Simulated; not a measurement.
Entries from a set of simulations; values are calculated unless marked as measured.

```xyz
5
Lattice="4.585 0.000 0.000 0.000 4.585 0.000 0.000 0.000 4.585" Properties=species:S:1:pos:R:3 pbc="T T T" subject="Lattice dynamics of ScIr3C (Pm-3m)" method="DFT PBEsol, scalar-relativistic, plane waves, PAW; PAW set soft_1" program="unnamed code" settings_of_one_run="cutoff 420 eV, 8×8×8 k-mesh, 4×4×4 q-mesh, Methfessel-Paxton occupations, smearing width 0.2 eV, PAW set soft 1" cost="4 runs, 22 min in all on 4 threads of Intel Xeon Platinum 8488C (Sapphire Rapids), shared host (the runs of this entry)" notes="The program’s warnings: vibrations at or below zero. With no gap, or one that is small against the smearing, the frequencies hang on the k mesh and the smearing, most of all near Kohn anomalies. Spin-orbit coupling is left out, which can matter for the heavy elements here. The PAW files were made for PBE and serve the other functionals too. These are harmonic frequencies at zero temperature: anharmonic shifts, linewidths and thermal expansion are left out." space_group_after_relaxation_within_0p01_a="Pm-3m" volume_per_atom="19.3 Å³" electronic_character="no gap on this mesh" highest_optical_mode_at_the_zone_centre_no_lo_to_term="402 cm⁻¹" lowest_optical_zone_centre_mode="-340 cm⁻¹" lowest_mode_on_the_q_mesh_acoustic_modes_at_gamma_apart="-340 cm⁻¹" highest_frequency_on_the_path_or_at_a_solved_wavevector="402 cm⁻¹" imaginary_modes_on_the_4x4x4_q_mesh="yes"
Sc    0.000    0.000    0.000
Ir    2.292    0.000    0.000
Ir    0.000    2.292    0.000
Ir    0.000    0.000    2.292
C     2.292    2.292    2.292
```

[Logs are printed without paths, hosts, clocks, repeated set-up lines and the standing remarks that a program may print on its own settings, such as how far it seeks lower states.]

[Hosts, paths, dates, database ids (printed as entryN), source tags and the programs' standing remarks are cut or masked in the printed files.]
